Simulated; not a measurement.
# Work function of Fe(111): what the settings cost and change, part 3 of 3

How thick a slab and how much vacuum does the work function of Fe(111) need?

Plane-wave DFT, PBE, built-in PAW.

So far, work function, upper face (eV): step 2 (slab, setting 1 layer) 4.18; step 9 (slab, 10 atoms) 3.84; step 10 (run, 13 atoms) 3.82; step 11 (run, 11 atoms) 3.86; step 12 (slab, 11 atoms) 3.87.

**13. Slab, 11 atoms (run 2)**

The cell differs from the one that the last finished run ended in (c 22.285 → 34.285 Å).

input.yaml

```yaml
crystal:
  lattice:
    - [4.058792924, 0.0, 0.0]
    - [2.029396462, 3.5150177809, 0.0]
    - [0.0, 0.0, 34.2849763629]
  atoms:
    - { symbol: Fe, position: [0.6666666667, 0.6666666667, 0.3791748276], spin: 2.5 }
    - { symbol: Fe, position: [0.0, 0.0, 0.403339862], spin: 2.5 }
    - { symbol: Fe, position: [0.3333333333, 0.3333333333, 0.4275048965], spin: 2.5 }
    - { symbol: Fe, position: [0.6666666667, 0.6666666667, 0.451669931], spin: 2.5 }
    - { symbol: Fe, position: [0.0, 0.0, 0.4758349655], spin: 2.5 }
    - { symbol: Fe, position: [0.3333333333, 0.3333333333, 0.5], spin: 2.5 }
    - { symbol: Fe, position: [0.6666666667, 0.6666666667, 0.5241650345], spin: 2.5 }
    - { symbol: Fe, position: [0.0, 0.0, 0.548330069], spin: 2.5 }
    - { symbol: Fe, position: [0.3333333333, 0.3333333333, 0.5724951035], spin: 2.5 }
    - { symbol: Fe, position: [0.6666666667, 0.6666666667, 0.596660138], spin: 2.5 }
    - { symbol: Fe, position: [0.0, 0.0, 0.6208251724], spin: 2.5 }
magnetization:
  spin_polarized: true
kpoints:
  mp_grid: { grid: [12, 12, 1] }
hamiltonian:
  xc: pbe
scf:
  occupations: { method: fermi_dirac, width: 0.1 }
  convergence: { dr2_threshold: 1.0e-09 }
efield:
  axis: 3
  dipole_correction: true
  ramp_position: 0.97
  ramp_width: 0.06
output:
  write_potential: true
  write_density: true
  volumetric_format: npy
```

On the command line:

```bash
$ dft run input.yaml --threads 4 --pin off --max-ram 6144MiB --backend cpu --events-out ev --progress --plain --runs-dir out
```

Numbers of over 12 decimals in the logs are rounded to 6 here.

Output:

```text
[...]
Crystal: 11 atoms, lattice volume = 489.134 Å³
Basis set: ecut = 420 eV, 9559 PW (Γ)
Bands: 123, of which v1, the nominal top of the filled ones, is band 88 counted from 1 (87 counted from 0)
Symmetry: 6 space group operations
k-points: 19 of 144 (time reversal used)
[...]
k-point 1 ↑: bands = [... 84 lower, 0.7123, 0.7627, 0.7924, 0.8618, 0.8913, 0.9657, 0.9812, 1.0232, ... 31 higher]
  k-point 2 ↑: bands = [... 84 lower, 0.6903, 0.6936, 0.7990, 0.8583, 0.8977, 0.9350, 0.9618, 0.9630, ... 31 higher]
  k-point 18 ↓: bands = [... 84 lower, 3.1673, 3.1673, 3.1798, 3.2520, 3.2520, 3.4323, 3.4632, 3.4632, ... 31 higher]
[key lines of the parts left out:]
SCF converged after 17 iterations
Magnetization: 27.9982 μB (101.9991 up, 74.0009 down)
Free energy (F): -49280.399741 eV
Fermi energy:    1.930436 eV
Dipole field:    D = -0.000001 V/Å  (p = -0.000002 e·Å, saw-weighted, corrected)
Work function:   Φ+ = 3.8710 eV   Φ− = 3.8710 eV
```

It took 5.6 min on 4 threads of Arm Neoverse N1, shared host; peak memory 3 GiB.

The work function is 3.871 eV, +0.000 eV from the run “11 layer, 14 Å of vacuum”, at 1.5 times its CPU time.

**14. The series together**

Times are for 4 threads of Arm Neoverse N1, shared host. The series side by side:

```csv
no.,setting,"work function, upper face (eV)",time,memory (GiB)
1,1 layer,4.177,2.8 min,0.92
2,2 layers,3.800,24 s,0.65
3,3 layers,3.979,45 s,0.77
4,4 layers,3.881,67 s,0.94
5,5 layers,3.790,85 s,1.1
6,6 layers,3.863,100 s,1.3
7,8 layers,3.859,2.6 min,1.7
8,10 layers,3.837,4.1 min,2.1
9,13 layers,3.820,6.5 min,2.8
10,"11 layer, 10 Å of vacuum",3.865,3.3 min,1.7
11,"11 layer, 14 Å of vacuum",3.871,3.8 min,2.0
12,"11 layer, 26 Å of vacuum",3.871,5.6 min,3.0
```

**15. A changed input**

System of this step: Fe(111) monolayer. The cell holds 1 atom: 1 Fe. Cell: a = 4.059 Å, b = 4.059 Å, c = 18.000 Å, α = 90.0°, β = 90.0°, γ = 60.0°. Vacuum lies along c.

An input spoilt on purpose, to show how the run answers: it repeats the earlier run “1 layer” with efield.ramp_width from 0.06 to 0.9, and scf.max_iter set to 75; its output block differs too.

input.yaml, the sections that differ from step 13:

```yaml
crystal:
  lattice:
    - [4.058792924, 0.0, 0.0]
    - [2.029396462, 3.5150177809, 0.0]
    - [0.0, 0.0, 18.0]
  atoms:
    - { symbol: Fe, position: [0.6666666667, 0.6666666667, 0.5], spin: 2.5 }
scf:
  occupations: { method: fermi_dirac, width: 0.1 }
  convergence: { dr2_threshold: 1.0e-09 }
  max_iter: 75
efield:
  axis: 3
  dipole_correction: true
  ramp_position: 0.97
  ramp_width: 0.9
# magnetization, kpoints, hamiltonian, output: as in step 13
```

Output:

```text
Engine: dft, aarch64-unknown-linux-gnu
Pseudopotentials: kind: paw
Pseudopotential: Fe, paw, valence charge 16, recommended cutoff 420 eV (normal), Fe.paw
Functional definition: PBE
  parameter kappa = 0.804
  parameter beta = 0.066725
  exchange = pbe_x(kappa = kappa, mu = beta*pi^2/3)
  correlation = pbe_c(beta = beta)
Crystal: 1 atoms, lattice volume = 256.801 Å³
Basis set: ecut = 420 eV, 5017 PW (Γ)
Bands: 14, of which v1, the nominal top of the filled ones, is band 8 counted from 1 (7 counted from 0)
Symmetry: 12 space group operations
k-points: 19 of 144
Non-local potential: Fe, projectors of the file, l = 0: 3, l = 1: 2, l = 2: 3, l = 3: 1
PAW form: soft (Blöchl's): semilocal exchange-correlation on the pseudo side does not see the compensation charge
PAW one-centre angular grid: Fe, 590 points (default); XC on 64 Gauss nodes
Initial density: superposition of atomic densities (neutral atoms: chi_scale 0, normalization atom)
Starting moments: Σ|m| = 2.5 μB on 1 of 1 site
Initial wavefunctions: pseudopotential atomic-orbital guess
Functional: x = pbe(κ = 0.804, μ = 0.219515), c = pbe(β = 0.066725)
Error: efield: ion 0 (Fe) at fractional coordinate 0.5000 along the field axis lies inside the sawtooth ramp with 2 of the planes that the density is read on at each end, [0.9540, 0.8860] — the ramp must sit in vacuum (an ion there feels the fictitious reversed slope); set or move the ramp (efield.ramp_position / ramp_width) or move the geometry
```

Wall time 0.23 s (4 threads); peak memory 0.29 GiB.

The input was rejected at the start.

The program's message: “Error: efield: ion 0 (Fe) at fractional coordinate 0.5000 along the field axis lies inside the sawtooth ramp with 2 of the planes that the density is read on at each end, [0.9540, 0.8860] — the ramp m …”

The fault put into the input: a ramp so wide that it reaches the atoms.

**16. Results**

| Item | Value |
| --- | --- |
| work function, 1 layer | 4.177 eV |
| work function, 5 layers | 3.790 eV |
| work function, 6 layers | 3.863 eV |
| work function, 13 layers | 3.820 eV |

**Reading.** The thickest slab gives 3.82 eV, and the settings tried spread the value from 3.79 to 4.18 eV. At 18 Å of vacuum, the slabs from 5 layers on stay within 0.05 eV of the thickest. Going from 10 to 26 Å of vacuum moves it by 0.006 eV. The program marks the value as in doubt in “11 layer, 10 Å of vacuum”. The ladder's slabs use the tabulated experimental lattice constant (two decimals; a low-temperature value for the alkali metals). This open face is not relaxed here, and relaxation moves such faces by up to a few tenths of an eV. The magnetic order is the one reached from the typed start; other orders were not compared. In 1 run of the series (11 layer, 10 Å of vacuum) the program warns that electrons reach the sawtooth's ramp, which makes dipole and work function less sure.

Calculation against experiment:

| quantity | measured | 13 layers |
| --- | --- | --- |
| work function (clean (111) face, a compiled value) (eV) | 4.81 | 3.82 (-0.99 eV) |

Measured values from arxiv:1902.07811 (2019).

How well it matches: The work function is off by -0.99 eV: a clear miss. The grades are ours: good and fair within 3 and 7 % for the work function. No cell relaxation is part of this session.

[Logs are printed without paths, hosts, clocks, repeated set-up lines and the standing remarks that a program may print on its own settings, such as how far it seeks lower states.]

[Hosts, paths, dates, database ids (printed as entryN), source tags and the programs' standing remarks are cut or masked in the printed files.]

[Maps of the electrostatic potential energy from the program leave out the sawtooth potential of an applied field or a dipole correction, so their vacuum need not be flat; planar profiles and work functions include it.]
